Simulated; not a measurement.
## LiVO2: parallel and opposed starts: cost of one run

LDA; plane-wave spin-polarised DFT, collinear, default PAW files, self-consistent single point. The cell holds 8 atoms.

The cell is doubled to 8 atoms to hold this order.

input.yaml

```yaml
crystal:
  lattice:
    - [6.05905, 0.0, 0.0]
    - [3.029525, 3.029525, 0.0]
    - [3.029525, 0.0, 3.917998]
  atoms:
    - { symbol: Li, position: [0.0, 0.0, 0.0] }
    - { symbol: Li, position: [0.5, 0.0, 0.0] }
    - { symbol: V, position: [0.75, 0.5, 0.5], spin: 2.0 }
    - { symbol: V, position: [0.25, 0.5, 0.5], spin: -2.0 }
    - { symbol: O, position: [0.75, 0.0, 0.5] }
    - { symbol: O, position: [0.25, 0.0, 0.5] }
    - { symbol: O, position: [0.0, 0.5, 0.0] }
    - { symbol: O, position: [0.5, 0.5, 0.0] }
magnetization:
  spin_polarized: true
kpoints:
  mp_grid: { grid: [10, 10, 10] }
hamiltonian:
  xc: lda
scf:
  occupations: { method: fermi_dirac, width: 0.02 }
  lower_state_search: "off"
checkpoint:
  write: ground.run
  compress: false
  write_wavefunctions: false
  write_every: 100000
```

Started as:

```
$ dft run input.yaml --threads 2 --pin off --max-ram 5120MiB --backend cpu --events-out ev --progress --plain --runs-dir out
```

The cutoff in use is 420 eV. For reference, a run of the same kind (8 atoms, 60 k-points, 38 bands, 1,421 plane waves and two spins; 13 SCF cycles) took 12 s and 0.5 GiB on the same hardware.

**Question.** How long does this run take on 2 threads of Arm Neoverse V1, shared host, and how much memory does it need?

A cutoff of 420 eV is a sphere of radius 10.5 Å⁻¹, so a cell of 72 Å³ holds about V·G³/6π² = 1,406 plane waves. Symmetry cuts the 10×10×10 mesh from 1000 to 102 points. The run has 102 k-points, 38 bands, 1,405 plane waves and two spins. Taking the work of a cycle as k-points × spins × bands × plane waves, that is 1.7 times the reference, or 21 s at the reference's 13 cycles. The run needed 19 SCF cycles, which makes it about 30 s. One copy of the wavefunctions takes 0.16 GiB at 16 bytes a coefficient, against 0.097 GiB in the reference; grids, projectors and work arrays come on top. Measured: about 31 s, with a peak of 0.63 GiB. The estimate holds within 25 %.

[Logs and program files are shortened in this print: banners, set-up blocks, solver, clock and traceback lines can be left out without a mark of their own.]

[Logs are printed without paths, hosts, clocks, repeated set-up lines and the standing remarks that a program may print on its own settings, such as how far it seeks lower states.]

[Hosts, paths, dates, database ids (printed as entryN), source tags and the programs' standing remarks are cut or masked in the printed files.]

[Where a cell is said to come from a database of computed structures, the database is the Materials Project.]
